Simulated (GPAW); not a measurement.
# LiTaO3 (R3c): dielectric function, part 2 of 2

Wanted: the dielectric function of LiTaO3 (R3c), with cost.

GPAW 26.7.0; LDA and many-body steps on it, plane waves.

So far. Step 4 (ALDA response): The static value is 4.67. Step 5 (RPA response, local-field cutoff (6×6×6 mesh, 140 …): The static value is 4.76.

## 6. RPA response, fewer bands (6×6×6 mesh, 37 bands, screening to 50 eV, broadening 0.2 eV)

Level of this step: linear response, RPA, on LDA, plane waves, PAW (GPAW).

Input file run.py:

```python
import json
import numpy as np
from gpaw.mpi import world
from gpaw.response.df import DielectricFunction

df = DielectricFunction('full.gpw',
    ecut=50,
    nbands=37,
    eta=0.2,
    frequencies={'type': 'nonlinear', 'domega0': 0.05, 'omega2': 10.0},
    intraband=False,
    txt='df.txt')
res = {'optical': {}, 'eels': []}
for d in 'xz':
    y0, y = df.get_dielectric_function(direction=d, xc='RPA', filename=None)
    res['optical'][d] = [y0.real, y0.imag, y.real, y.imag]
res['w'] = df.get_frequencies()
for q_c in []:
    res['eels'].append(df.get_eels_spectrum(q_c=q_c, xc='RPA', filename=None))

if world.rank == 0:
    with open('result.json', 'w') as f:
        json.dump(res, f, default=lambda x: x.tolist())
```

Run with:

```console
mpirun -n 4 gpaw python run.py
```

Numbers of over 12 decimals in the logs are rounded to 6 here.

The log of the run:

```text
Using integrator: PointIntegrator
NonLinearFrequencyDescriptor(from 0.000 to 73.126 eV, 364 points)
Nonperiodic BCs:  [False False False]
Using integrator: PointIntegrator
NonLinearFrequencyDescriptor(from 0.000 to 73.126 eV, 364 points)
Nonperiodic BCs:  [False False False]

Calculating chi0 body with:
    Ground state adapter containing:
    Number of spins: 1
    Number of kpoints: 216
    Number of irreducible kpoints: 40
    Number of completely occupied states: 32
    Number of partially occupied states: 32
    Occupied states memory: 16.0 M / cpu

[...]
Ground state adapter containing:
    Number of spins: 1
    Number of kpoints: 216
    Number of irreducible kpoints: 40
    Number of completely occupied states: 32
    Number of partially occupied states: 32
    Occupied states memory: 16.0 M / cpu

    Linear response parametrization:
    Number of frequency points: 364
    Planewave cutoff: 50.0
    Number of bands: 37
    Number of planewaves: 77
    Broadening (eta): 0.2
Integrating chi0 head and wings.

Symmetries of q_c:
    Direct symmetries (Uq -> q): 3
    Indirect symmetries (TUq -> q): 3
In total 6 allowed symmetries.

  [... matrices ...]
40 groups of equivalent kpoints. 81.481481% reduction.

Integral kind: spectral function wings
```

Wall time 5.6 s (4 MPI ranks of Arm Neoverse V2, shared host); peak memory 1.4 GiB; 22 s of CPU time.

Numbers from this step:

```yaml
eps_at_zero_frequency: 2.913
the_same_without_local_fields: 3.127
```

## 7. RPA response, scissors (6×6×6 mesh, 140 bands, screening to 50 eV, broadening 0.2 eV)

Edit run.py of step 6 so:

```diff
@@ -7,3 +7,3 @@
     ecut=50,
-    nbands=37,
+    nbands=140,
     eta=0.2,
@@ -11,2 +11,3 @@
     intraband=False,
+    eshift=1.5,
     txt='df.txt')
```

Run with:

```console
mpirun -n 4 gpaw python run.py
```

The log of the run:

```text
Using integrator: PointIntegrator
NonLinearFrequencyDescriptor(from 0.000 to 121.856 eV, 404 points)
Nonperiodic BCs:  [False False False]
Using integrator: PointIntegrator
NonLinearFrequencyDescriptor(from 0.000 to 121.856 eV, 404 points)
Nonperiodic BCs:  [False False False]

Calculating chi0 body with:
    Ground state adapter containing:
    Number of spins: 1
    Number of kpoints: 216
    Number of irreducible kpoints: 40
    Number of completely occupied states: 32
    Number of partially occupied states: 32
    Occupied states memory: 16.0 M / cpu

[...]
Ground state adapter containing:
    Number of spins: 1
    Number of kpoints: 216
    Number of irreducible kpoints: 40
    Number of completely occupied states: 32
    Number of partially occupied states: 32
    Occupied states memory: 16.0 M / cpu

    Linear response parametrization:
    Number of frequency points: 404
    Planewave cutoff: 50.0
    Number of bands: 140
    Number of planewaves: 77
    Broadening (eta): 0.2
Integrating chi0 head and wings.

Symmetries of q_c:
    Direct symmetries (Uq -> q): 3
    Indirect symmetries (TUq -> q): 3
In total 6 allowed symmetries.

  [... matrices ...]
40 groups of equivalent kpoints. 81.481481% reduction.

Integral kind: spectral function wings
```

The job ended after 26 s (4 MPI ranks; peak memory 1.8 GiB).

Numbers from this step:

```
ε at zero frequency           : 4.015
the same without local fields : 4.239
```

The static value is 4.02.

The ε₂ has structure finer than the step of the table below, so its rows give means over 2 eV, whole bins alone (the curve runs from 0 to 39.8 eV). Peaks (eV: height): xx, no local fields 6.8: 6.58, 10.6: 3.79; xx, local fields 7.2: 5.51, 11.4: 3.75; zz, no local fields 6.4: 6.50, 10.8: 4.06; zz, local fields 6.6: 5.72, 10.8: 4.02.

RPA, broadening 0.2 eV. Table of ε₂ by photon energy; means over each step:

```csv
photon energy (eV),"xx, no local fields","xx, local fields","zz, no local fields","zz, local fields"
2,0.0433,0.0375,0.0432,0.0401
4,0.195,0.163,0.198,0.177
6,4.06,3.27,4.17,3.63
8,4.40,4.16,3.96,4.26
10,2.77,2.91,2.84,2.94
12,3.38,3.42,3.34,3.40
14,2.43,2.22,2.31,2.10
16,1.85,1.55,1.68,1.37
18,1.56,1.32,1.52,1.26
20,1.41,1.22,1.51,1.31
22,1.28,1.02,1.34,1.09
24,0.796,0.858,0.732,0.800
26,0.571,0.602,0.500,0.487
28,0.504,0.492,0.504,0.453
30,0.450,0.404,0.510,0.444
32,0.423,0.368,0.430,0.385
34,0.361,0.309,0.369,0.304
36,0.322,0.265,0.305,0.238
38,0.425,0.270,0.484,0.263
```

## 8. RPA response, more bands than the file holds (6×6×6 mesh, 420 bands, screening to 30 eV, broadening 0.2 eV)

Edit run.py of step 7 so:

```diff
@@ -6,4 +6,4 @@
 df = DielectricFunction('full.gpw',
-    ecut=50,
-    nbands=140,
+    ecut=30,
+    nbands=420,
     eta=0.2,
@@ -11,3 +11,2 @@
     intraband=False,
-    eshift=1.5,
     txt='df.txt')
```

Run with:

```console
mpirun -n 4 gpaw python run.py
```

The log of the run:

```text

--- the script ended with ---
AssertionError: (420, 163)
```

It took 12 s on 4 MPI ranks; peak memory 0.69 GiB.

The run stopped with an error after 12 s.

The fault put into this input: more bands than the file holds.

## 9. The runs together

Times are wall times on 4 MPI ranks of Arm Neoverse V2, shared host, good to a factor of about two.

```csv
run,ε(0),without local fields,time
RPA response,4.59,4.88,3.3 min
ALDA response,4.67,4.88,81 s
"RPA response, local-field cutoff (6×6×6 mesh, 140 bands, screening to 15 eV, broadening 0.2 eV)",4.76,4.88,71 s
"RPA response, fewer bands (6×6×6 mesh, 37 bands, screening to 50 eV, broadening 0.2 eV)",2.91,3.13,5.6 s
"RPA response, scissors (6×6×6 mesh, 140 bands, screening to 50 eV, broadening 0.2 eV)",4.02,4.24,26 s
```

## 10. Results

```yaml
rpa_response: ε(0) 4.59
alda_response: ε(0) 4.67
rpa_response_local_field_cutoff_6x6x6_mesh_140_bands_screening_to_15_ev_broadening_0p2_ev: ε(0) 4.76
rpa_response_fewer_bands_6x6x6_mesh_37_bands_screening_to_50_ev_broadening_0p2_ev: ε(0) 2.91
rpa_response_scissors_6x6x6_mesh_140_bands_screening_to_50_ev_broadening_0p2_ev: ε(0) 4.02
```

In words: In the optical limit the electronic ε(0) is 4.59, against 4.88 without local fields. ALDA response: ε(0) = 4.67. RPA response, local-field cutoff (6×6×6 mesh, 140 bands, screening to 15 eV, broadening 0.2 eV): ε(0) = 4.76. RPA response, fewer bands (6×6×6 mesh, 37 bands, screening to 50 eV, broadening 0.2 eV): ε(0) = 2.91. RPA response, scissors (6×6×6 mesh, 140 bands, screening to 50 eV, broadening 0.2 eV): ε(0) = 4.02. ε(0) converges slowly with a Γ-centred mesh, and this one is not shown settled. Unless a shift is named, the levels are those of the density functional, and only a kernel with a long-range part can bind an exciton.

[Paths, hosts, dates, memory and timing lines, banners, echoed tables and standing remarks are left out of the program output.]

[Logs are printed without paths, hosts, clocks, repeated set-up lines and the standing remarks that a program may print on its own settings, such as how far it seeks lower states.]

[Runs of the session that timed out or met a known fault of the program may be left out.]

[Hosts, paths, dates, database ids (printed as entryN), source tags and the programs' standing remarks are cut or masked in the printed files.]
